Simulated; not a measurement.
# CsH (Pm-3m): phonon inputs changed

Wanted: the effect of changed and faulty phonon settings on CsH (Pm-3m).

Main program and level: unnamed code; DFT LDA, scalar-relativistic, plane waves, PAW.

## (1) Starting point

The structure is cubic, space group Pm-3m (No. 221). The conventional cell has a = 3.639 Å, b = 3.639 Å, c = 3.639 Å, α = 90.00°, β = 90.00°, γ = 90.00°. Cs has 8 H at 3.15 Å nearest. H has 8 Cs at 3.15 Å nearest. Farther neighbours are not listed.

Structure file:

```cif
data_structure
_symmetry_space_group_name_H-M 'P 1'
_symmetry_Int_Tables_number 1
_cell_length_a 3.6387
_cell_length_b 3.6387
_cell_length_c 3.6387
_cell_angle_alpha 90.000
_cell_angle_beta 90.000
_cell_angle_gamma 90.000
_cell_volume 48.18
loop_
_atom_site_label
_atom_site_type_symbol
_atom_site_fract_x
_atom_site_fract_y
_atom_site_fract_z
_atom_site_occupancy
Cs1 Cs 0.00000 0.00000 0.00000 1
H2 H 0.50000 0.50000 0.50000 1
```

## (2) Linear response at the zone centre

The cell comes from relaxations at this level that are not shown. The zone centre comes first: it holds the modes that light can see, as far as symmetry allows. The response to a homogeneous field gives the Born charges and the dielectric tensor, and its change with displacement the Raman tensors.

Input file input.yaml:

```yaml
crystal:
  lattice:
    - [3.6386772484, 0.0, 0.0]
    - [0.0, 3.6386772484, 0.0]
    - [0.0, 0.0, 3.6386772484]
  atoms:
    - { symbol: Cs, position: [0.0, 0.0, 0.0] }
    - { symbol: H, position: [0.5, 0.5, 0.5] }
kpoints:
  mp_grid: { grid: [8, 8, 8] }
hamiltonian:
  xc: lda
scf:
  occupations: { method: fixed }
output:
  eigenvalues: true
phonons:
  method: dfpt
  dielectric: true
  rigid_motions: translations
  raman: true
```

Run with:

```sh
$ dft run input.yaml --threads 4 --pin off --max-ram 7168MiB --backend cpu --events-out ev --progress --plain --runs-dir out
```

Numbers of over 12 decimals in the logs are rounded to 6 here.

The program printed:

```text
Engine: dft, aarch64-unknown-linux-gnu
Pseudopotentials: kind: paw
Pseudopotential: Cs, paw, valence charge 9, recommended cutoff 420 eV (normal), Cs.paw
Pseudopotential: H, paw, valence charge 1, recommended cutoff 420 eV (normal), H.paw
Functional definition: SPW92
  exchange = slater_x
  correlation = pw_c
Crystal: 2 atoms, lattice volume = 48.176 Å³
Basis set: ecut = 420 eV, 925 PW (Γ), exchange–correlation on 50×50×50 points (8 copies of the dense FFT grid, shifted against one another)
Bands: 9, of which v1, the nominal top of the filled ones, is band 5 counted from 1 (4 counted from 0)
Symmetry: 48 space group operations
k-points: 75 of 512 (irreducible under 8 space group operations, time reversal used)
Non-local potential: Cs, projectors of the file, l = 0: 3, l = 1: 2, l = 2: 2, l = 3: 2
Non-local potential: H, projectors of the file, l = 0: 2, l = 1: 1
PAW form: soft (Blöchl's): semilocal exchange-correlation on the pseudo side does not see the compensation charge
PAW frozen core: Cs, regenerated for the run's functional, and the local potential with it (the file was generated under x = pbe(κ = 0.804, μ = 0.219515), c = pbe(β = 0.066725))
PAW one-centre angular grid: Cs, 194 points (default); XC on 64 Gauss nodes
PAW one-centre angular grid: H, 110 points (default); XC on 64 Gauss nodes
Initial density: superposition of atomic densities (neutral atoms: chi_scale 0, normalization atom), corrected by the library's trained network
Initial wavefunctions: pseudopotential atomic-orbital guess
Functional: x = slater, c = lda
SCF iter   1: F=—  HF=-5520.975999 eV  |F-HF|=—  |Δ(HF+E_count)|=         —  Δρ=9.05e-3  dr2=4.71e-2  ethr=1.77e-3  ⟨swp⟩=4.8  Hψ=4398  notcnv=0  defer=133
preconditioner: auto → none  [insulator: Δε(μ)=2.148 eV  Ē_g=11.926 eV  n_scr=6 (ndim 8)  ℏωp=15.1 eV  f_vac=0.000  ε∞_Penn≈2.6]
SCF iter   2: F=—  HF=-5520.958591 eV  |F-HF|=—  |Δ(HF+E_count)|=   1.74e-2  Δρ=1.72e-3  dr2=1.11e-3  ethr=4.71e-4  ⟨swp⟩=2.2  Hψ=1474  notcnv=0  defer=146
SCF iter   3: F=—  HF=-5520.958431 eV  |F-HF|=—  |Δ(HF+E_count)|=   1.60e-4  Δρ=6.39e-4  dr2=1.27e-4  ethr=1.11e-5  ⟨swp⟩=2.0  Hψ=1024  notcnv=0  defer=149
SCF iter   4: F=—  HF=-5520.958441 eV  |F-HF|=—  |Δ(HF+E_count)|=   9.93e-6  Δρ=9.17e-5  dr2=1.75e-6  ethr=1.27e-6  ⟨swp⟩=2.0  Hψ=952  notcnv=0  defer=95
SCF iter   5: F=—  HF=-5520.958441 eV  |F-HF|=—  |Δ(HF+E_count)|=   3.42e-7  Δρ=7.62e-6  dr2=2.98e-8  ethr=1.75e-8  ⟨swp⟩=2.8  Hψ=1044  notcnv=0  defer=13
SCF iter   6: F=—  HF=-5520.958441 eV  |F-HF|=—  |Δ(HF+E_count)|=   1.09e-7  Δρ=1.10e-6  dr2=3.67e-10  ethr=2.98e-10  ⟨swp⟩=2.0  Hψ=986  notcnv=0  defer=6
SCF iter   7: F=-5520.958441 eV  HF=-5520.958441 eV  |F-HF|=2.73e-12  |Δ(HF+E_count)|=  2.07e-10  Δρ=6.80e-8  dr2=1.16e-12  ethr=1.00e-12  ⟨swp⟩=7.5  Hψ=4348  notcnv=0
SCF 1 converged in 7 iterations: F = -5520.958441 eV  dr2 = 1.16e-12
  greatest PAW one-centre occupation: 0.928 electrons in one spin orbital (limit 2), on the Cs atom at site 0 (counted from 0), in its partial waves of l = 0
DFPT response loops at Γ: preconditioner auto → none (the input reference at scf.mixing.eps_inf says where Resta's filter doesn't serve); β = 0.50; Broyden in place of MSR1
── the response to a field inside a basis, on 10×10×10 k-points: an SCF that follows is theirs, and a resumed run solves both again ──
Bands: 6, of which v1, the nominal top of the filled ones, is band 5 counted from 1 (4 counted from 0)
k-points: 35
Initial density: handed on by an earlier stage of this run
Initial wavefunctions: pseudopotential atomic-orbital guess (no wavefunctions were taken with the density)
Eigensolver: Dense (35 Hₖ)
SCF iter   1: F=—  HF=-5520.958482 eV  |F-HF|=—  |Δ(HF+E_count)|=         —  Δρ=1.52e-4  dr2=1.80e-6  ethr=1.00e-1
preconditioner: auto → none  [insulator: Δε(μ)=2.540 eV  Ē_g=10.274 eV  n_scr=6 (ndim 8)  ℏωp=15.1 eV  f_vac=0.000  ε∞_Penn≈3.2]
SCF iter   2: F=—  HF=-5520.958483 eV  |F-HF|=—  |Δ(HF+E_count)|=   9.71e-7  Δρ=7.37e-5  dr2=4.03e-7  ethr=1.80e-8
SCF iter   3: F=—  HF=-5520.958483 eV  |F-HF|=—  |Δ(HF+E_count)|=   3.70e-7  Δρ=7.07e-6  dr2=1.04e-8  ethr=4.03e-9
SCF iter   4: F=-5520.958483 eV  HF=-5520.958483 eV  |F-HF|=8.19e-12  |Δ(HF+E_count)|=   1.34e-9  Δρ=3.31e-7  dr2=3.64e-11  ethr=1.04e-10
SCF 1 converged in 4 iterations: F = -5520.958483 eV  dr2 = 3.64e-11
DFPT response loops at Γ: mixed as the last ones told, above
DFPT response loops at Γ: mixed as the last ones told, above
WARN: field response: ε∞ stands inside a basis, on 10×10×10 points; the force constants stand on the 8×8×8 k-mesh, whose period is 13.39 times the interband length at k = (-0.5000, -0.5000, -0.5000), direct gap 2.420 eV, under 14: take them and everything formed from them as unconverged, and compare with a denser kpoints.mp_grid
SCF converged after 7 iterations
Free energy (F): -5520.958441 eV
Harris-Foulkes:  -5520.958441 eV  (|F-HF|=2.73e-12)
Internal energy: -5520.958441 eV  (E = F + TS)
E sigma→0 (E₀):  -5520.958441 eV
Fermi energy:    5.324753 eV
--- Per-component energies (eV) ---
  E_band       = -41.172584
  E_kinetic    = 156.178191
  E_local      = -204.899054  (includes V_loc(G=0)·N_el)
  E_nonlocal   = 33.805116
  E_hartree    = 68.201972
  E_xc         = -182.309300
  E_vxc        = -139.018683  (∫ρ·V_xc dr)
  E_paw        = -4903.283391  (= ΣΔE_a)
  E_vpaw       = -23.641063  (= ΣTr[D̂ρ^β])
  E_aug_tail   = -0.001034  (compensation charges beyond the density's cutoff)
  E_ewald      = -488.921499
  E_core_change = 0.270556  (= ΣΔE_core)
  E_smearing   = -0.000000  (= −TS)
  E_closure    = 0.000000  (closes the sum)
  Σ components = -5520.958441   (vs F -5520.958441, Δ=0.00e0)
--- Band table (eV; the first three rows and the last of 75) ---
  k-point 0: bands = ["-16.4945", "-2.1687", "-2.1687", "-2.1687", "3.1700", "8.4684", "8.4684", "13.5882", "15.7083"]
  k-point 1: bands = ["-16.4589", "-2.5781", "-2.1356", "-2.1356", "3.4853", "8.5743", "8.8947", "12.8815", "14.1828"]
  k-point 2: bands = ["-16.3706", "-3.4006", "-2.0538", "-2.0538", "4.1628", "8.8618", "9.2702", "12.7649", "12.8417"]
  k-point 74: bands = ["-15.7683", "-3.5291", "-3.5291", "-3.5291", "5.3248", "7.7445", "7.7445", "7.7445", "17.3491"]
--- Phonons (Γ-DFPT): 2 representative perturbations + reference, on 75 of 512 k-points (Σ response iterations 6) ---
  k mesh reduced under 8 symmetry operations, with k and −k counted as one. Each operation leaves every solved perturbation unchanged. A smaller set is not considered because the run solves the response to a homogeneous field
  ASR residual: 2.410e-5 → 0.000e0 eV/Å²; symmetrization residual: 1.908e-7 eV/Å²
  ASR residual per site (eV/Å²): 1.36e-5 2.41e-5
  Γ frequencies (cm⁻¹): 0.00 0.00 0.00 416.03 416.03 416.03
  ε∞ (high-frequency dielectric tensor):
        4.201827     0.000000     0.000000
        0.000000     4.201827     0.000000
        0.000000     0.000000     4.201827
  ε⁰ (static dielectric tensor: ions relaxed, cell fixed):
       12.206539    -0.000000     0.000000
       -0.000000    12.206539     0.000000
        0.000000     0.000000    12.206539
  ε⁰ − ε∞ (ionic part):
        8.004712    -0.000000     0.000000
       -0.000000     8.004712     0.000000
        0.000000     0.000000     8.004712
  softest optical mode at Γ: 416.03 cm⁻¹; the repairs (sum rule, projections) moved no ω² at Γ by more than (2.61 cm⁻¹)²
  Born effective charges Z* (e; rows j = field, columns β = displacement):
    site 0:
         1.16491   -0.00000    0.00000
        -0.00000    1.16491   -0.00000
         0.00000    0.00000    1.16491
    site 1:
        -1.16491    0.00000    0.00000
         0.00000   -1.16491    0.00000
         0.00000   -0.00000   -1.16491
  Z* charge neutrality: 5.213e-5 e pre-enforcement
  solved inside a basis spanned on kpoints, on 10×10×10 k-points transformed towards the longest dipole: ε∞ is read to err by 1.0e-2, Z* by 9.4e-3 e (field_mesh: kpoints solves on kpoints); Z* is corrected for what the basis lacks
  Raman tensors (in the event stream and the table raman_tensors.tsv): an entry may err by 7.0e-4 Å², one of the second-order susceptibility by 1.6e-19 pm/V (basis, points and sum rule); their sum over the sites missed zero by 2.329e-21 Å² ahead of its enforcement
  optical modes at Γ without the LO–TO term, one row a degenerate level:
      ω (cm⁻¹)  modes    IR ((D/Å)²/amu)  static Raman (Å⁴/amu)  depolarisation
        416.03      3            93.8835                 0.0000               —
  optical modes at Γ + LO–TO along q̂ = [1.0000, 0.0000, 0.0000]:
      ω (cm⁻¹)  modes    IR ((D/Å)²/amu)  static Raman (Å⁴/amu)  depolarisation
        416.03      2            62.5890                 0.0000               —
        709.09      1            31.2945                 0.0000               —
  optical modes at Γ + LO–TO along q̂ = [0.0000, 1.0000, 0.0000]:
      ω (cm⁻¹)  modes    IR ((D/Å)²/amu)  static Raman (Å⁴/amu)  depolarisation
        416.03      2            62.5890                 0.0000               —
        709.09      1            31.2945                 0.0000               —
  optical modes at Γ + LO–TO along q̂ = [0.0000, 0.0000, 1.0000]:
      ω (cm⁻¹)  modes    IR ((D/Å)²/amu)  static Raman (Å⁴/amu)  depolarisation
        416.03      2            62.5890                 0.0000               —
        709.09      1            31.2945                 0.0000               —
```

It took 22 s on 4 threads of Arm Neoverse V1, shared host; peak memory 0.53 GiB.

This step gave:

| Property | Result |
| --- | --- |
| gap on the k-mesh | 2.420 eV |
| volume per atom | 24.09 Å³ |
| sum-rule residual before enforcement | 2.41e-5 eV/Å² |
| miss of the charge sum rule | 5.21e-5 e |
| estimated error of the dielectric tensor | 0.01013 |
| estimated error of the Born charges | 0.009376 e |
| point group | m-3m |
| highest optical mode at the zone centre (no LO-TO term) | 416.0 cm⁻¹ |
| lowest optical zone-centre mode | 416.0 cm⁻¹ |
| mean high-frequency dielectric constant | 4.202 |
| largest Born charge (third of the trace) | 1.165 e |
| mean static dielectric constant | 12.21 |
| top of the zone-centre spectrum with the field | 709.1 cm⁻¹ |

Without the LO-TO term. Patterns of degenerate modes are one choice out of their space. Modes at Γ, with each element's share of the kinetic energy:

```
mode  frequency (cm⁻¹)  symmetry  Cs %  H %
   1               0.0  acoustic    99    1
   2               0.0  acoustic    99    1
   3               0.0  acoustic    99    1
   4             416.0       T1u     1   99
   5             416.0       T1u     1   99
   6             416.0       T1u     1   99
```

Displacements in mode 6 (416.0 cm⁻¹), the largest set to 1:
```
Cs1  0.00  0.00 -0.01
H2   0.00  0.06  1.00
```

Before it was imposed, the acoustic sum rule was missed by 2.4e-5 eV/Å² and the charge sum rule by 5.2e-5 e. Small misses are needed for a sound result but don't prove that mesh and cutoff are converged. The lowest optical mode is real, 416 cm⁻¹.

The log warns of the k mesh: “the force constants stand on the 8×8×8 k-mesh, whose period is 13.39 times the interband length at k = (-0.5000, -0.5000, -0.5000), direct gap 2.420 eV, under 14: take them and everything formed from them as unconverged”.

## (3) Response at finite wavevector

Stability and thermal properties need the whole zone. Linear response on a 4×4×4 q mesh gives force constants as far as a supercell of that size would, and the tensors from the zone-centre run are typed in so that the long-range dipole term is interpolated apart.

input.yaml, the sections that differ from step 2:

```yaml
phonons:
  method: dfpt
  qmesh: [4, 4, 4]
  temperatures: { t_max: 1000, t_step: 50 }
  qpath:
    path:
      - [[0.0, 0.0, 0.0], [0.0, 0.5, 0.0], [0.5, 0.5, 0.0], [0.0, 0.0, 0.0], [0.5, 0.5, 0.5], [0.0, 0.5, 0.0]]
      - [[0.5, 0.5, 0.5], [0.5, 0.5, 0.0]]
    npoints: 10
  non_analytic_term:
    high_frequency_dielectric_tensor: [[4.2018, 0.0, 0.0], [0.0, 4.2018, 0.0], [0.0, 0.0, 4.2018]]
    born_effective_charges:
      - { species: Cs, tensor: [[1.1649, 0.0, 0.0], [0.0, 1.1649, 0.0], [0.0, 0.0, 1.1649]] }
      - { species: H, tensor: [[-1.1649, 0.0, 0.0], [0.0, -1.1649, 0.0], [0.0, 0.0, -1.1649]] }
    source: "zone-centre run at this cell"
# crystal, kpoints, hamiltonian, scf, output: as in step 2
```

The program printed:

```text
[...]
Crystal: 2 atoms, lattice volume = 48.176 Å³
Basis set: ecut = 420 eV, 925 PW (Γ), exchange–correlation on 50×50×50 points (8 copies of the dense FFT grid, shifted against one another)
Bands: 9, of which v1, the nominal top of the filled ones, is band 5 counted from 1 (4 counted from 0)
Symmetry: 48 space group operations
k-points: 35 of 512
[...]
SCF iter   1: F=—  HF=-5520.975967 eV  |F-HF|=—  |Δ(HF+E_count)|=         —  Δρ=9.05e-3  dr2=4.70e-2  ethr=1.77e-3  ⟨swp⟩=5.1  Hψ=2065  notcnv=0  defer=62
[...]
SCF iter   7: F=-5520.958441 eV  HF=-5520.958441 eV  |F-HF|=9.09e-13  |Δ(HF+E_count)|=  1.90e-10  Δρ=7.54e-8  dr2=1.62e-12  ethr=1.00e-12  ⟨swp⟩=8.2  Hψ=2249  notcnv=0
SCF 1 converged in 7 iterations: F = -5520.958441 eV  dr2 = 1.62e-12
[...]
NSCF: frozen V_eff on 35 k-points
[...]
DFPT response loops at q = (0, 0, 0) (fractional): preconditioner auto → none (the input reference at scf.mixing.eps_inf says where Resta's filter doesn't serve); β = 0.50; Broyden in place of MSR1
[...]
SCF converged after 7 iterations
Free energy (F): -5520.958441 eV
[...]
Internal energy: -5520.958441 eV  (E = F + TS)
E sigma→0 (E₀):  -5520.958441 eV
Fermi energy:    5.324752 eV
[...]
--- Band table (eV; the first three rows and the last of 35) ---
[...]
--- Phonons (Γ-DFPT): 2 representative perturbations + reference (Σ response iterations 7) ---
  ASR residual: 1.672e-5 → 0.000e0 eV/Å²; symmetrization residual: 2.181e-7 eV/Å²
  ASR residual per site (eV/Å²): 1.67e-5 5.82e-6
  Γ frequencies (cm⁻¹): 0.00 0.00 0.00 416.03 416.03 416.03
--- Phonons (arbitrary-q DFPT): 10 irreducible q on the 4×4×4 mesh ---
  q = [0.0000, 0.0000, 0.0000] (star 1, of the zone-centre solve; hermiticity 6.85e-7, symmetrization 5.96e-13): 0.00 0.00 0.00 416.03 416.03 416.03
  q = [0.0000, 0.0000, 0.2500] (star 6, 4 solved perturbations in 640 linear systems a pass and spin channel, the states on 200 of 512 k-point pairs; hermiticity 6.21e-8, symmetrization 2.26e-14): 26.11 26.11 68.66 460.50 460.50 716.74
[...]
q = [0.0000, 0.2500, -0.5000] (star 12, 6 solved perturbations on 200 of 512 k-point pairs; hermiticity 5.59e-8, symmetrization 8.93e-15): 30.17 66.17 91.86 455.42 494.14 617.55
[...]
sum rule: each row above includes the acoustic sum rule's correction from the zone centre's row sums; it moved no ω² by more than (1.25 cm⁻¹)²
  mesh force constants: q→R imaginary residual 2.03e-19; ASR residual 1.672e-5 → 0.000e0 eV/Å²; symmetrization residual 1.332e-15 eV/Å²
  interpolated dispersion: 63 rows × 6 modes
  density of states and harmonic sums: on the 20×20×20 q-mesh, interpolated from the force constants of a 4×4×4 supercell (with the dipole–dipole term of supplied tensors)
  largest difference from the sums on the solved wave vectors: F 9.79e-3 eV, S 1.39e-5 and C_V 3.99e-6 eV/K
  zero-point energy: 0.109547 eV/cell   skipped modes (ω ≤ 0): 3   left out of the sums: 6.25e-5 of the cell's modes: C_V's classical limit lies that fraction below 3 k_B per atom; for a crystal, a wire or a layer, F and S can be off by more, and a phonons.interpolated_qmesh denser along its periods is the remedy for the sampling
```

Run time: 61 s. Hardware: 4 threads; peak memory 0.62 GiB; 3.9 min of CPU time.

Numbers from this step:

| Item | Value |
| --- | --- |
| sum-rule residual before enforcement | 1.67e-5 eV/Å² |
| lowest frequency on the path | 0 cm⁻¹ |
| highest frequency on the path or at a solved wavevector | 722.3 cm⁻¹ |
| mean frequency | 294.5 cm⁻¹ |
| Debye temperature (second moment) | 704 K |
| logarithmic mean frequency | 173.9 cm⁻¹ |
| lowest mode on the q mesh (acoustic modes at Γ apart) | 26.11 cm⁻¹ |
| zero-point energy per atom | 54.77 meV |
| heat capacity at 300 K | 19.90 J/(mol atoms K) |
| vibrational entropy at 300 K | 32.41 J/(mol atoms K) |
| edges of the widest gap between branches, on path and mesh | 96.5, 404.1 cm⁻¹ |

Frequencies (cm⁻¹) solved at each irreducible wavevector; negative means imaginary. Frequencies by wavevector, by row:

```
q in reciprocal lattice units  star  mode 1  mode 2  mode 3  mode 4  mode 5  mode 6
                        0 0 0     1       0       0       0     416     416     416
                     0 0 0.25     6    26.1    26.1    68.7   460.5   460.5   716.7
                     0 0 -0.5     3    31.9    31.9    96.5   497.4   497.4   722.3
                  0 0.25 0.25    12    28.7    63.3      73   458.9   464.1   654.5
                  0 0.25 -0.5    12    30.2    66.2    91.9   455.4   494.1   617.5
                  0 -0.5 -0.5     3      28    86.4    86.4   404.1   493.1   493.1
               0.25 0.25 0.25     8    63.1    63.1    71.9   499.8   499.8     585
               0.25 0.25 -0.5    12    61.8    65.7    87.9   463.5   532.6   575.6
               0.25 -0.5 -0.5     6    61.2    83.3    83.3   510.9   535.6   535.6
               -0.5 -0.5 -0.5     1    79.9    79.9    79.9   572.5   572.5   572.5
```

Symmetry leaves 10 wavevectors to solve. The lowest mode among them, the acoustic zeros apart, lies at q = (0, 0, 0.25) and is real, 26.1 cm⁻¹.

## (4) Test: Raman on, field off

The change under test: Raman on, field off. Against the base run the input also has no q mesh and a cap on SCF iterations.

input.yaml, the sections that differ from step 3:

```yaml
scf:
  occupations: { method: fixed }
  max_iter: 100
phonons:
  method: dfpt
  dielectric: false
  raman: true
# crystal, kpoints, hamiltonian, output: as in step 3
```

The program printed:

```text
Error: invalid value for `phonons.raman`: set without dielectric: true under method: dfpt — Raman tensors are formed of the response to a field; remove raman, or set dielectric: true
```

Run time: 0.02 s. Hardware: 4 threads; peak memory 0.031 GiB.

The input was rejected at the start.

The program's message: “Error: invalid value for `phonons.raman`: set without dielectric: true under method: dfpt — Raman tensors are formed of the response to a field; remove raman, or set dielectric: true”

The fault put into the input: Raman tensors without the field response.

(Continued in part 2 of 2.)

[Logs are printed without paths, hosts, clocks, repeated set-up lines and the standing remarks that a program may print on its own settings, such as how far it seeks lower states.]

[Hosts, paths, dates, database ids (printed as entryN), source tags and the programs' standing remarks are cut or masked in the printed files.]
